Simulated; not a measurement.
# BN (Fmm2): converging a phonon calculation, part 2 of 3

Aim: how dense must the meshes and how high the cutoff be for the phonons of BN (Fmm2)?

DFT LDA, scalar-relativistic, plane waves, PAW; PAW set soft_1.

So far, highest frequency on the path or at a solved wavevector (cm⁻¹): step 3 (phonons on a q mesh) 1616. The relaxed cell has a, b, c = 2.490, 6.556, 4.306 Å (conventional setting).

## Step 6: Another k mesh, k-mesh 4×4×4, q mesh 2×2×2

The k mesh is changed to 4×4×4 on a small fixed q mesh, to find the coarsest that serves.

The input, input.yaml:

```yaml
crystal:
  lattice:
    - [0.0, 3.2780964121, 2.1527942673]
    - [1.2448199716, 0.0, 2.1527942673]
    - [1.2448199716, 3.2780964121, 0.0]
  atoms:
    - { symbol: B, position: [0.0001266222, 0.0001266222, 0.9998733778] }
    - { symbol: "N", position: [0.6665733678, 0.6665733678, 0.3334266322] }
kpoints:
  mp_grid: { grid: [4, 4, 4] }
hamiltonian:
  xc: lda
  pseudopotentials: { kind: paw, paw: { folder: soft_1 }, xc_functional: pbe }
scf:
  occupations: { method: fixed }
output:
  eigenvalues: true
phonons:
  method: dfpt
  dielectric: true
  rigid_motions: translations
  qmesh: [2, 2, 2]
  temperatures: { t_max: 1000, t_step: 50 }
  qpath:
    path:
      - [[0.0, 0.0, 0.0], [0.5, 0.0, 0.5], [1.0, 0.5, 0.5], [0.5, 0.5, 0.0], [0.0, 0.0, 0.0], [0.0, 0.36963916, 0.36963916]]
      - [[1.0, 0.63036084, 0.63036084], [1.0, 0.5, 0.5]]
      - [[0.5, 0.0, 0.5], [0.5, 0.29753843, 0.79753843]]
      - [[0.5, 0.70246157, 0.20246157], [0.5, 0.5, 0.0]]
    npoints: 10
```

Command:

```bash
$ dft run input.yaml --threads 4 --pin off --max-ram 10240MiB --backend cpu --events-out ev --progress --plain --runs-dir out
```

Numbers of over 12 decimals in the logs are rounded to 6 here.

Log:

```text
[...]
Crystal: 2 atoms, lattice volume = 17.570 Å³
Basis set: ecut = 420 eV, 333 PW (Γ), exchange–correlation on 60×60×60 points (8 copies of the dense FFT grid, shifted against one another)
Bands: 8, of which v1, the nominal top of the filled ones, is band 4 counted from 1 (3 counted from 0)
Symmetry: 4 space group operations
k-points: 36 of 64 (irreducible under 1 space group operation, time reversal used)
[...]
SCF iter   1: F=—  HF=-527.792908 eV  |F-HF|=—  |Δ(HF+E_count)|=         —  Δρ=1.49e-1  dr2=3.80e0  ethr=3.10e-3  ⟨swp⟩=4.0  Hψ=1729  notcnv=0  defer=43
[...]
SCF iter   9: F=-526.333453 eV  HF=-526.333453 eV  |F-HF|=0.00e0  |Δ(HF+E_count)|=    0.00e0  Δρ=4.73e-8  dr2=1.95e-13  ethr=1.00e-12  ⟨swp⟩=3.9  Hψ=1071  notcnv=0
SCF 1 converged in 9 iterations: F = -526.333453 eV  dr2 = 1.95e-13
[...]
DFPT response loops at Γ: preconditioner auto → none (the input reference at scf.mixing.eps_inf says where Resta's filter doesn't serve); β = 0.50; Broyden in place of MSR1
── the response to a field inside a basis, on 6×6×6 k-points: an SCF that follows is theirs, and a resumed run solves both again ──
Bands: 5, of which v1, the nominal top of the filled ones, is band 4 counted from 1 (3 counted from 0)
k-points: 108 of 216 (irreducible under 1 space group operation, time reversal used)
[...]
Eigensolver: Dense (108 Hₖ)
SCF iter   1: F=—  HF=-526.351431 eV  |F-HF|=—  |Δ(HF+E_count)|=         —  Δρ=1.30e-3  dr2=9.04e-5  ethr=1.00e-1
[...]
SCF iter   4: F=-526.351404 eV  HF=-526.351404 eV  |F-HF|=9.36e-9  |Δ(HF+E_count)|=   1.03e-6  Δρ=2.62e-5  dr2=3.12e-8  ethr=4.58e-8
SCF 1 converged in 4 iterations: F = -526.351404 eV  dr2 = 3.12e-8
[...]
WARN: field response: ε∞ stands inside a basis, on 6×6×6 points; the force constants stand on the 4×4×4 k-mesh, whose period is 9.77 times the interband length at k = (0.0000, -0.5000, -0.5000), direct gap 5.159 eV, under 14: take them and everything formed from them as unconverged, and compare with a denser kpoints.mp_grid
[...]
SCF converged after 9 iterations
Free energy (F): -526.333453 eV
[...]
Internal energy: -526.333453 eV  (E = F + TS)
E sigma→0 (E₀):  -526.333453 eV
Fermi energy:    4.485250 eV
[...]
--- Band table (eV; the first three rows and the last of 36) ---
[...]
--- Phonons (Γ-DFPT): 6 representative perturbations + reference, on 36 of 64 k-points (Σ response iterations 18) ---
  k mesh reduced under 1 symmetry operation, with k and −k counted as one. Each operation leaves every solved perturbation unchanged. A smaller set is not considered because the run solves the response to a homogeneous field
  ASR residual: 1.999e-5 → 0.000e0 eV/Å²; symmetrization residual: 5.611e-7 eV/Å²
  ASR residual per site (eV/Å²): 2.00e-5 1.17e-5
  Γ frequencies (cm⁻¹): 0.00 0.00 0.00 770.96 1400.20 1400.52
  ε∞ (high-frequency dielectric tensor):
        4.887522    -0.000000    -0.000000
       -0.000000     2.733716     0.000000
       -0.000000     0.000000     4.917666
  ε⁰ (static dielectric tensor: ions relaxed, cell fixed):
        6.592344    -0.000000    -0.000000
       -0.000000     3.134708     0.000000
       -0.000000     0.000000     6.605190
  ε⁰ − ε∞ (ionic part):
        1.704822    -0.000000     0.000000
       -0.000000     0.400993     0.000000
        0.000000     0.000000     1.687524
  softest optical mode at Γ: 770.96 cm⁻¹; the repairs (sum rule, projections) moved no ω² at Γ by more than (0.77 cm⁻¹)²
  Born effective charges Z* (e; rows j = field, columns β = displacement):
    site 0:
         2.69904   -0.00000   -0.00000
        -0.00000    0.72057    0.00000
         0.00000    0.00000    2.68470
    site 1:
        -2.69904    0.00000    0.00000
         0.00000   -0.72057   -0.00000
        -0.00000   -0.00000   -2.68470
  Z* charge neutrality: 6.762e-3 e pre-enforcement
  solved inside a basis spanned on kpoints, on 6×6×6 k-points, its susceptibility summed on 10×10×10: ε∞ is read to err by 2.7e-2, Z* by 3.1e-2 e (field_mesh: kpoints solves on kpoints); Z* is corrected for what the basis lacks
  optical modes at Γ without the LO–TO term, one row a degenerate level:
      ω (cm⁻¹)  modes    IR ((D/Å)²/amu)
        770.96      1             1.9633
       1400.20      1            27.2541
       1400.52      1            27.5461
  optical modes at Γ + LO–TO along q̂ = [1.0000, 0.0000, 0.0000]:
      ω (cm⁻¹)  modes    IR ((D/Å)²/amu)
        770.96      1             1.9633
       1400.20      1            27.2541
       1626.54      1            27.5461
  optical modes at Γ + LO–TO along q̂ = [0.0000, 1.0000, 0.0000]:
      ω (cm⁻¹)  modes    IR ((D/Å)²/amu)
        825.56      1             1.9633
       1400.20      1            27.2541
       1400.52      1            27.5461
  optical modes at Γ + LO–TO along q̂ = [0.0000, 0.0000, 1.0000]:
      ω (cm⁻¹)  modes    IR ((D/Å)²/amu)
        770.96      1             1.9633
       1400.52      1            27.5461
       1622.76      1            27.2541
--- Phonons (arbitrary-q DFPT): 5 irreducible q on the 2×2×2 mesh ---
[...]
interpolated dispersion: 85 rows × 6 modes
[...]
```

Elapsed: 9.2 s, on 4 threads of Arm Neoverse V1, shared host; peak memory 0.36 GiB; 31 s of CPU time.

The run finished; it serves as a test, and its numbers are not taken as the result.

## Step 7: Another k mesh, k-mesh 6×6×6, q mesh 2×2×2

The k mesh is changed to 6×6×6 on a small fixed q mesh, to find the coarsest that serves.

Changes to input.yaml since step 6:

```diff
@@ -9,3 +9,3 @@
 kpoints:
-  mp_grid: { grid: [4, 4, 4] }
+  mp_grid: { grid: [6, 6, 6] }
 hamiltonian:
```

Log:

```text
[...]
Crystal: 2 atoms, lattice volume = 17.570 Å³
Basis set: ecut = 420 eV, 333 PW (Γ), exchange–correlation on 60×60×60 points (8 copies of the dense FFT grid, shifted against one another)
Bands: 8, of which v1, the nominal top of the filled ones, is band 4 counted from 1 (3 counted from 0)
Symmetry: 4 space group operations
k-points: 112 of 216 (irreducible under 1 space group operation, time reversal used)
[...]
SCF iter   1: F=—  HF=-527.804406 eV  |F-HF|=—  |Δ(HF+E_count)|=         —  Δρ=1.49e-1  dr2=3.79e0  ethr=3.10e-3  ⟨swp⟩=4.0  Hψ=5390  notcnv=0  defer=115
[...]
SCF iter   8: F=-526.348140 eV  HF=-526.348140 eV  |F-HF|=3.98e-12  |Δ(HF+E_count)|=  3.94e-11  Δρ=3.27e-7  dr2=9.97e-12  ethr=1.25e-12  ⟨swp⟩=7.4  Hψ=5317  notcnv=0
SCF 1 converged in 8 iterations: F = -526.348140 eV  dr2 = 9.97e-12
[...]
Bands: 5, of which v1, the nominal top of the filled ones, is band 4 counted from 1 (3 counted from 0)
k-points: 108 of 216 (irreducible under 1 space group operation, time reversal used)
[...]
Eigensolver: Dense (108 Hₖ)
SCF iter   1: F=—  HF=-526.351410 eV  |F-HF|=—  |Δ(HF+E_count)|=         —  Δρ=5.27e-4  dr2=5.91e-6  ethr=1.00e-1
[...]
SCF iter   4: F=-526.351412 eV  HF=-526.351412 eV  |F-HF|=7.64e-11  |Δ(HF+E_count)|=   1.92e-7  Δρ=6.35e-6  dr2=1.80e-9  ethr=7.96e-9
SCF 1 converged in 4 iterations: F = -526.351412 eV  dr2 = 1.80e-9
[...]
SCF converged after 8 iterations
Free energy (F): -526.348140 eV
[...]
Internal energy: -526.348140 eV  (E = F + TS)
E sigma→0 (E₀):  -526.348140 eV
Fermi energy:    4.829698 eV
[...]
--- Band table (eV; the first three rows and the last of 112) ---
[...]
ASR residual: 9.353e-5 → 0.000e0 eV/Å²; symmetrization residual: 6.682e-7 eV/Å²
  ASR residual per site (eV/Å²): 6.00e-5 9.35e-5
  Γ frequencies (cm⁻¹): 0.00 0.00 0.00 763.84 1387.70 1388.17
  ε∞ (high-frequency dielectric tensor):
        4.887344    -0.000000    -0.000000
       -0.000000     2.733649     0.000000
       -0.000000     0.000000     4.917749
  ε⁰ (static dielectric tensor: ions relaxed, cell fixed):
        6.622807    -0.000000    -0.000000
       -0.000000     3.142163     0.000000
       -0.000000     0.000000     6.636036
  ε⁰ − ε∞ (ionic part):
        1.735463    -0.000000     0.000000
       -0.000000     0.408514     0.000000
        0.000000     0.000000     1.718288
[...]
Born effective charges Z* (e; rows j = field, columns β = displacement):
    site 0:
         2.69916   -0.00000    0.00000
        -0.00000    0.72059    0.00000
         0.00000    0.00000    2.68488
    site 1:
        -2.69916    0.00000   -0.00000
         0.00000   -0.72059   -0.00000
        -0.00000   -0.00000   -2.68488
  Z* charge neutrality: 6.514e-3 e pre-enforcement
[...]
optical modes at Γ without the LO–TO term, one row a degenerate level:
      ω (cm⁻¹)  modes    IR ((D/Å)²/amu)
        763.84      1             1.9634
       1387.70      1            27.2578
       1388.17      1            27.5486
  optical modes at Γ + LO–TO along q̂ = [1.0000, 0.0000, 0.0000]:
      ω (cm⁻¹)  modes    IR ((D/Å)²/amu)
        763.84      1             1.9634
       1387.70      1            27.2578
       1615.94      1            27.5486
  optical modes at Γ + LO–TO along q̂ = [0.0000, 1.0000, 0.0000]:
      ω (cm⁻¹)  modes    IR ((D/Å)²/amu)
        818.93      1             1.9634
       1387.70      1            27.2578
       1388.17      1            27.5486
  optical modes at Γ + LO–TO along q̂ = [0.0000, 0.0000, 1.0000]:
      ω (cm⁻¹)  modes    IR ((D/Å)²/amu)
        763.84      1             1.9634
       1388.17      1            27.5486
       1612.01      1            27.2578
--- Phonons (arbitrary-q DFPT): 5 irreducible q on the 2×2×2 mesh ---
[...]
interpolated dispersion: 85 rows × 6 modes
[...]
```

Wall time 15 s (4 threads); peak memory 0.4 GiB; 51 s of CPU time.

The run finished; it serves as a test, and its numbers are not taken as the result.

## Step 8: Another k mesh, k-mesh 8×8×8, q mesh 2×2×2

The k mesh is changed to 8×8×8 on a small fixed q mesh, to find the coarsest that serves.

Changes to input.yaml since step 7:

```diff
@@ -9,3 +9,3 @@
 kpoints:
-  mp_grid: { grid: [6, 6, 6] }
+  mp_grid: { grid: [8, 8, 8] }
 hamiltonian:
```

Log:

```text
[...]
Crystal: 2 atoms, lattice volume = 17.570 Å³
Basis set: ecut = 420 eV, 333 PW (Γ), exchange–correlation on 60×60×60 points (8 copies of the dense FFT grid, shifted against one another)
Bands: 8, of which v1, the nominal top of the filled ones, is band 4 counted from 1 (3 counted from 0)
Symmetry: 4 space group operations
k-points: 260 of 512 (irreducible under 1 space group operation, time reversal used)
[...]
ω (cm⁻¹)  modes    IR ((D/Å)²/amu)
[...]
1388.49      1            27.4653
  optical modes at Γ + LO–TO along q̂ = [0.0000, 0.0000, 1.0000]:
      ω (cm⁻¹)  modes    IR ((D/Å)²/amu)
        763.51      1             1.9621
       1388.49      1            27.4653
       1612.88      1            27.3641
--- Phonons (arbitrary-q DFPT): 5 irreducible q on the 2×2×2 mesh ---
[...]
interpolated dispersion: 85 rows × 6 modes
[...]
[key lines of the parts left out:]
SCF converged after 8 iterations
Free energy (F): -526.348270 eV
Fermi energy:    4.965884 eV
```

The job ended after 27 s (4 threads; peak memory 0.5 GiB; 1.7 min of CPU time).

A gap read on the k-mesh alone can miss the band edges.

Frequencies (cm⁻¹) solved at each irreducible wavevector; negative means imaginary. Frequencies by wavevector, by row:

| q in reciprocal lattice units | star | mode 1 | mode 2 | mode 3 | mode 4 | mode 5 | mode 6 |
| --- | --- | --- | --- | --- | --- | --- | --- |
| 0 0 0 | 1 | 0 | 0 | 0 | 763.5 | 1388 | 1388 |
| 0 0 -0.5 | 4 | 320.8 | 549 | 619.8 | 1167 | 1286 | 1317 |
| 0 -0.5 -0.5 | 1 | 339.9 | 551.1 | 635.2 | 1166 | 1290 | 1300 |
| -0.5 0 -0.5 | 1 | -40.2 | 67.6 | 108.6 | 812.1 | 1386 | 1392 |
| -0.5 -0.5 0 | 1 | 294.6 | 548.9 | 598.8 | 1169 | 1289 | 1330 |

The highest optical mode at the zone centre (no LO-TO term) is 1388.5 cm⁻¹, -0.0 cm⁻¹ against the base run.

## Step 9: Another k mesh, q mesh 2×2×2

The k mesh is changed to 12×12×12 on a small fixed q mesh, to find the coarsest that serves.

Changes to input.yaml since step 8:

```diff
@@ -9,3 +9,3 @@
 kpoints:
-  mp_grid: { grid: [8, 8, 8] }
+  mp_grid: { grid: [12, 12, 12] }
 hamiltonian:
```

Log:

```text
[...]
Crystal: 2 atoms, lattice volume = 17.570 Å³
Basis set: ecut = 420 eV, 333 PW (Γ), exchange–correlation on 60×60×60 points (8 copies of the dense FFT grid, shifted against one another)
Bands: 8, of which v1, the nominal top of the filled ones, is band 4 counted from 1 (3 counted from 0)
Symmetry: 4 space group operations
k-points: 868 of 1728 (irreducible under 1 space group operation, time reversal used)
[...]
ω (cm⁻¹)  modes    IR ((D/Å)²/amu)
[...]
1388.53      1            27.4995
  optical modes at Γ + LO–TO along q̂ = [0.0000, 0.0000, 1.0000]:
      ω (cm⁻¹)  modes    IR ((D/Å)²/amu)
        763.56      1             1.9639
       1388.53      1            27.4995
       1613.27      1            27.3829
--- Phonons (arbitrary-q DFPT): 5 irreducible q on the 2×2×2 mesh ---
[...]
interpolated dispersion: 85 rows × 6 modes
[...]
[key lines of the parts left out:]
SCF converged after 8 iterations
Free energy (F): -526.348384 eV
Fermi energy:    4.853985 eV
```

It took 65 s on 4 threads; peak memory 0.68 GiB; 4.1 min of CPU time.

The highest optical mode at the zone centre (no LO-TO term) is 1388.5 cm⁻¹, +0.0 cm⁻¹ against the base run.

## Step 10: Another cutoff, cutoff 170 eV, q mesh 2×2×2

The cutoff is set to 170 eV on a small fixed q mesh.

Changes to input.yaml since step 9:

```diff
@@ -19,4 +19,2 @@
   method: dfpt
-  dielectric: true
-  rigid_motions: translations
   qmesh: [2, 2, 2]
@@ -30 +28,3 @@
     npoints: 10
+basis:
+  ecutwfc: 170
```

Log:

```text
Warning: basis.ecutwfc = 170 eV is below the records' recommended 420 eV, and the density's cutoff is lower with it unless basis.ecutrho_ratio is high enough to keep the records' density cutoff: compare with a run at a higher cutoff
[...]
Crystal: 2 atoms, lattice volume = 17.570 Å³
Basis set: ecut = 170 eV, 89 PW (Γ), exchange–correlation on 36×36×36 points (8 copies of the dense FFT grid, shifted against one another)
Bands: 8, of which v1, the nominal top of the filled ones, is band 4 counted from 1 (3 counted from 0)
Symmetry: 4 space group operations
k-points: 280 of 1728 (time reversal used)
[...]
SCF iter   1: F=—  HF=-519.386970 eV  |F-HF|=—  |Δ(HF+E_count)|=         —  Δρ=1.46e-1  dr2=1.91e0  ethr=3.10e-3  ⟨swp⟩=3.7  Hψ=12156  notcnv=0  defer=529
[...]
SCF iter   9: F=-518.581655 eV  HF=-518.581655 eV  |F-HF|=1.14e-12  |Δ(HF+E_count)|=  5.68e-12  Δρ=1.11e-7  dr2=1.45e-12  ethr=1.00e-12  ⟨swp⟩=4.6  Hψ=6943  notcnv=0
SCF 1 converged in 9 iterations: F = -518.581655 eV  dr2 = 1.45e-12
[...]
k-points: 868 of 1728 (irreducible under 1 space group operation, time reversal used)
[...]
SCF iter   2: F=-518.581655 eV  HF=-518.581655 eV  |F-HF|=0.00e0  |Δ(HF+E_count)|=  1.31e-10  Δρ=2.16e-8  dr2=4.98e-14  ethr=1.00e-12  ⟨swp⟩=5.4  Hψ=28194  notcnv=0
SCF 2 converged in 2 iterations: F = -518.581655 eV  dr2 = 4.98e-14
[...]
SCF converged after 9 iterations
Free energy (F): -518.581655 eV
[...]
Internal energy: -518.581655 eV  (E = F + TS)
E sigma→0 (E₀):  -518.581655 eV
Fermi energy:    5.311164 eV
[...]
--- Band table (eV; the first three rows and the last of 280) ---
[...]
ASR residual: 9.177e-5 → 0.000e0 eV/Å²; symmetrization residual: 1.213e-6 eV/Å²
  ASR residual per site (eV/Å²): 4.11e-5 9.18e-5
  Γ frequencies (cm⁻¹): 0.00 0.00 0.00 692.04 963.99 967.00
  Unit cell's response to a homogeneous field, on a k mesh of 12×12×12: 3 representative field directions (Σ response iterations 19)
  ε∞ (high-frequency dielectric tensor):
        5.166212     0.000000     0.000000
        0.000000     2.861763     0.000000
        0.000000     0.000000     5.215361
  ε⁰ (static dielectric tensor): not given — the deck does not say what the cell's rigid motions are, and on a molecule in a box or a wire the rigid rotations would enter the sum over the modes at Γ. For a crystal or a slab, whose only rigid motions are the translations, set phonons.rigid_motions: translations.
  Born effective charges Z* (e; rows j = field, columns β = displacement):
    site 0:
         2.73257    0.00000   -0.00000
        -0.00000    0.65806    0.00000
        -0.00000    0.00000    2.72015
    site 1:
        -2.73257   -0.00000    0.00000
         0.00000   -0.65806   -0.00000
         0.00000   -0.00000   -2.72015
  Z* charge neutrality: 1.118e-5 e pre-enforcement
[...]
optical modes at Γ without the LO–TO term, one row a degenerate level:
      ω (cm⁻¹)  modes    IR ((D/Å)²/amu)
        692.04      1             1.6375
        963.99      1            28.2347
        967.00      1            27.9787
  optical modes at Γ + LO–TO along q̂ = [1.0000, 0.0000, 0.0000]:
      ω (cm⁻¹)  modes    IR ((D/Å)²/amu)
        692.04      1             1.6375
        967.00      1            27.9787
       1262.04      1            28.2347
  optical modes at Γ + LO–TO along q̂ = [0.0000, 1.0000, 0.0000]:
      ω (cm⁻¹)  modes    IR ((D/Å)²/amu)
        740.53      1             1.6375
        963.99      1            28.2347
        967.00      1            27.9787
  optical modes at Γ + LO–TO along q̂ = [0.0000, 0.0000, 1.0000]:
      ω (cm⁻¹)  modes    IR ((D/Å)²/amu)
        692.04      1             1.6375
        963.99      1            28.2347
       1259.50      1            27.9787
--- Phonons (arbitrary-q DFPT): 5 irreducible q on the 2×2×2 mesh ---
[...]
interpolated dispersion: 85 rows × 6 modes
[...]
```

It took 24 s on 4 threads; peak memory 0.43 GiB; 84 s of CPU time.

The run finished; it serves as a test, and its numbers are not taken as the result.

(Part 2 of 3 ends here.)

[Logs are printed without paths, hosts, clocks, repeated set-up lines and the standing remarks that a program may print on its own settings, such as how far it seeks lower states.]

[Hosts, paths, dates, database ids (printed as entryN), source tags and the programs' standing remarks are cut or masked in the printed files.]
